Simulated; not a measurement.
# Magnetic state of GdScSi from several starts, part 2 of 2

A self-consistent run ends on one state, which hangs on the start. Several orders of GdScSi are therefore started and their energies compared.

Plane-wave spin-polarised DFT; first run at PBEsol with U = 6 eV on Gd f; each input names its own settings.

So far, largest site moment (μB): step 2 (run 1 (ferro ++)) 7.27; step 3 (order 2, typed as antiferro +−) 7.12; step 4 (start 3: antiferro q=(1/2,1/2,1/2) +−+−) 7.13; step 5 (order 4, typed as antiferro q=(1/2,1/2,1/2) +−−+) 7.26.

In doubt: couplings from runs with rigid moments are approximate, which bears on exchange couplings and what follows from them.

**6. Run 5 (antiferro q=(0,1/2,0) +−−+)**

Level of this step: PBEsol with U = 6 eV on Gd f; plane-wave spin-polarised DFT, collinear, default PAW files, self-consistent single point.

This order needs a doubled cell of 12 atoms.

This run holds the same structure in another cell (a 16.691 → 8.346 Å, b 15.584 → 16.691 Å, c 4.228 → 8.346 Å, α 90.0 → 150.7°, β 75.3 → 150.7°, γ 21.0 → 42.0°).

input.yaml

```yaml
crystal:
  lattice:
    - [-2.1139590792, 2.1139590792, 7.7917795605]
    - [4.2279181584, -4.2279181584, 15.583559121]
    - [2.1139590792, 2.1139590792, -7.7917795605]
  atoms:
    - { symbol: Gd, position: [0.67821398, 0.33910699, 0.0], spin: 7.0 }
    - { symbol: Gd, position: [0.67821398, 0.83910699, 0.0], spin: -7.0 }
    - { symbol: Gd, position: [0.32178602, 0.16089301, 0.0], spin: -7.0 }
    - { symbol: Gd, position: [0.32178602, 0.66089301, 0.0], spin: 7.0 }
    - { symbol: Sc, position: [0.0, 0.25, 0.5] }
    - { symbol: Sc, position: [0.0, 0.75, 0.5] }
    - { symbol: Sc, position: [0.5, 0.0, 0.5] }
    - { symbol: Sc, position: [0.5, 0.5, 0.5] }
    - { symbol: Si, position: [0.87551332, 0.43775666, 0.0] }
    - { symbol: Si, position: [0.87551332, 0.93775666, 0.0] }
    - { symbol: Si, position: [0.12448668, 0.06224334, 0.0] }
    - { symbol: Si, position: [0.12448668, 0.56224334, 0.0] }
magnetization:
  spin_polarized: true
kpoints:
  mp_grid: { grid: [12, 6, 12] }
hamiltonian:
  xc: pbesol
  hubbard:
    sites: [{ species: Gd, l: f, u_eff: 6.0 }]
    projectors: ortho-atomic
scf:
  occupations: { method: fermi_dirac, width: 0.1 }
  lower_state_search: "off"
checkpoint:
  write: ground.run
  compress: false
  write_wavefunctions: false
  write_every: 100000
```

The run is started by

```sh
$ dft run input.yaml --threads 4 --pin off --max-ram 8192MiB --backend cpu --events-out ev --progress --plain --runs-dir out
```

Numbers of over 12 decimals in the logs are rounded to 6 here.

The program printed:

```text
[...]
Crystal: 12 atoms, lattice volume = 278.561 Å³
Basis set: ecut = 420 eV, 5423 PW (Γ), FFT grids on a1+a3, a2+2a3, a3
Bands: 96, of which v1, the nominal top of the filled ones, is band 66 counted from 1 (65 counted from 0)
Symmetry: 4 space group operations
[...]
k-points: 242 of 864
[...]
Starting moments: Σ|m| = 28 μB on 4 of 12 sites
[...]
Free energy (F): -47850.931807 eV
[...]
Internal energy: -47850.497039 eV  (E = F + TS)
E sigma→0 (E₀):  -47850.714423 eV
Entropy (-TS):   -0.434768 eV (-36.231 meV/atom)
Fermi energy:    10.968586 eV
[...]
Occupation matrices written to <dir>
[key lines of the parts left out:]
SCF converged after 14 iterations
Magnetization: 0.0000 μB (66.0000 up, 66.0000 down)
```

The job ended after 5.5 min (4 threads of Arm Neoverse N1, shared host; peak memory 7.4 GiB; 22 min of CPU time).

The run ends antiferromagnetic, with moments up to 7.18 μB, 19.6 meV an atom above the first run in free energy.

**7. Order 6, typed as antiferro q=(0,0,1/2) +−−+**

This order needs a doubled cell of 12 atoms.

This run holds the same structure in another cell (b 16.691 → 8.346 Å, c 8.346 → 16.691 Å).

input.yaml, the sections that differ from step 6:

```yaml
crystal:
  lattice:
    - [-2.1139590792, 2.1139590792, 7.7917795605]
    - [2.1139590792, -2.1139590792, 7.7917795605]
    - [4.2279181584, 4.2279181584, -15.583559121]
  atoms:
    - { symbol: Gd, position: [0.67821398, 0.67821398, 0.0], spin: 7.0 }
    - { symbol: Gd, position: [0.67821398, 0.67821398, 0.5], spin: -7.0 }
    - { symbol: Gd, position: [0.32178602, 0.32178602, 0.0], spin: -7.0 }
    - { symbol: Gd, position: [0.32178602, 0.32178602, 0.5], spin: 7.0 }
    - { symbol: Sc, position: [0.0, 0.5, 0.25] }
    - { symbol: Sc, position: [0.0, 0.5, 0.75] }
    - { symbol: Sc, position: [0.5, 0.0, 0.25] }
    - { symbol: Sc, position: [0.5, 0.0, 0.75] }
    - { symbol: Si, position: [0.87551332, 0.87551332, 0.0] }
    - { symbol: Si, position: [0.87551332, 0.87551332, 0.5] }
    - { symbol: Si, position: [0.12448668, 0.12448668, 0.0] }
    - { symbol: Si, position: [0.12448668, 0.12448668, 0.5] }
kpoints:
  mp_grid: { grid: [12, 12, 6] }
# magnetization, hamiltonian, scf, checkpoint: as in step 6
```

The program printed:

```text
[...]
Crystal: 12 atoms, lattice volume = 278.561 Å³
Basis set: ecut = 420 eV, 5413 PW (Γ), FFT grids on a1+a2+a3, a2, −a1+a2
Bands: 96, of which v1, the nominal top of the filled ones, is band 66 counted from 1 (65 counted from 0)
Symmetry: 8 space group operations
[...]
k-points: 154 of 864
[...]
Starting moments: Σ|m| = 28 μB on 4 of 12 sites
[...]
Free energy (F): -47850.909208 eV
[...]
Internal energy: -47850.448317 eV  (E = F + TS)
E sigma→0 (E₀):  -47850.678762 eV
Entropy (-TS):   -0.460891 eV (-38.408 meV/atom)
Fermi energy:    10.969475 eV
[...]
Occupation matrices written to <dir>
[key lines of the parts left out:]
SCF converged after 14 iterations
Magnetization: 0.0000 μB (66.0000 up, 66.0000 down)
```

It took 4.3 min on 4 threads; peak memory 5.9 GiB; 17 min of CPU time.

The run ends antiferromagnetic, with moments up to 7.16 μB, 21.5 meV an atom above the first run in free energy.

**8. Ranking**

Lowest of the starts tried; no proof of the ground state. Ranking, by row:

| typed order | final state | order kept | energy over the lowest (meV an atom) | energy (meV a magnetic atom) | largest moment (μB) | net moment (μB a cell) | atoms |
| --- | --- | --- | --- | --- | --- | --- | --- |
| ferro ++ | ferromagnetic | yes | 0 | 0 | 7.268 | 15.69 | 6 |
| antiferro q=(1/2,1/2,1/2) +--+ | antiferromagnetic | yes | 3.859 | 11.58 | 7.257 | 0 | 12 |
| antiferro q=(0,1/2,0) +--+ | antiferromagnetic | yes | 19.62 | 58.85 | 7.176 | 0 | 12 |
| antiferro q=(0,0,1/2) +--+ | antiferromagnetic | yes | 21.5 | 64.5 | 7.159 | 0 | 12 |
| antiferro q=(1/2,1/2,1/2) +-+- | antiferromagnetic | yes | 25.07 | 75.22 | 7.128 | 0 | 12 |
| antiferro +- | antiferromagnetic | yes | 26.05 | 78.16 | 7.122 | 0 | 6 |

**9. Against a Heisenberg model**

Couplings from a run on the lowest state (rigid moments), the nearest shells, then any above a tenth of the largest J:

| pair | distance (Å) | mean J (meV) | range within the shell (meV) |
| --- | --- | --- | --- |
| Gd–Gd | 3.73 | 10.7 | 0 |
| Gd–Gd | 4.23 | 3.27 | 0 |
| Gd–Gd | 5.55 | 0.494 | 0 |
| Gd–Gd | 5.98 | 0.482 | 0 |
| Gd–Gd | 6.98 | 0.367 | 0 |
| Gd–Gd | 7.05 | 0.242 | 0 |
| Gd–Gd | 8.16 | -0.0187 | 0 |
| Gd–Gd | 8.35 | 0.00254 | 0 |

With E = −Σ J e·e over ordered pairs, summed pair by pair out to 11.88 Å, the orders cost (meV a magnetic atom):

| typed order | self-consistent | from the couplings |
| --- | --- | --- |
| ferro ++ | 0.0 | 0.0 |
| antiferro q=(1/2,1/2,1/2) +--+ | 11.6 | 3.9 |
| antiferro q=(0,1/2,0) +--+ | 58.8 | 65.6 |
| antiferro q=(0,0,1/2) +--+ | 64.5 | 72.4 |
| antiferro q=(1/2,1/2,1/2) +-+- | 75.2 | 92.1 |
| antiferro +- | 78.2 | 93.7 |

**10. Outcome**

```json
{"lowest state found": "ferromagnetic (typed ferro ++)", "largest site moment in that state": "7.27 μB", "net moment a cell in that state": "15.7 μB", "next state": "antiferromagnetic, 11.6 meV a magnetic atom higher"}
```

What this shows: Of the runs that finished, the ferromagnetic state from the start «ferro ++» lies lowest, with moments up to 7.27 μB, 12 meV a magnetic atom below the next, an antiferromagnetic state. The moments on Gd change by no more than 3 % between the orders, so they keep their size. The couplings rank the orders as the self-consistent runs do; the largest miss is 16.9 meV, on an order at 75.2 meV. These are free energies at a smearing of 0.1 eV; extrapolated to zero width the step to the next state is 19.3 meV a magnetic atom.

What this leaves open: Only free energies at a smearing of 0.1 eV are compared; with states at the Fermi level the differences shift at zero width. Only 6 distinct end states were reached, which is no proof of the ground state: further patterns and wavevectors are not in the ranking. The cell is a computed entry of a database, at its computed volume; whether it is the phase that this substance takes at low temperature was not checked, so the results belong to this structure alone. The program's own search for lower states was off in the run that this rests on. The 4f shell is half filled, so it carries no orbital moment to first order.

[Logs and program files are shortened in this print: banners, set-up blocks, solver, clock and traceback lines can be left out without a mark of their own.]

[Logs are printed without paths, hosts, clocks, repeated set-up lines and the standing remarks that a program may print on its own settings, such as how far it seeks lower states.]

[Hosts, paths, dates, database ids (printed as entryN), source tags and the programs' standing remarks are cut or masked in the printed files.]

[Where a cell is said to come from a database of computed structures, the database is the Materials Project.]
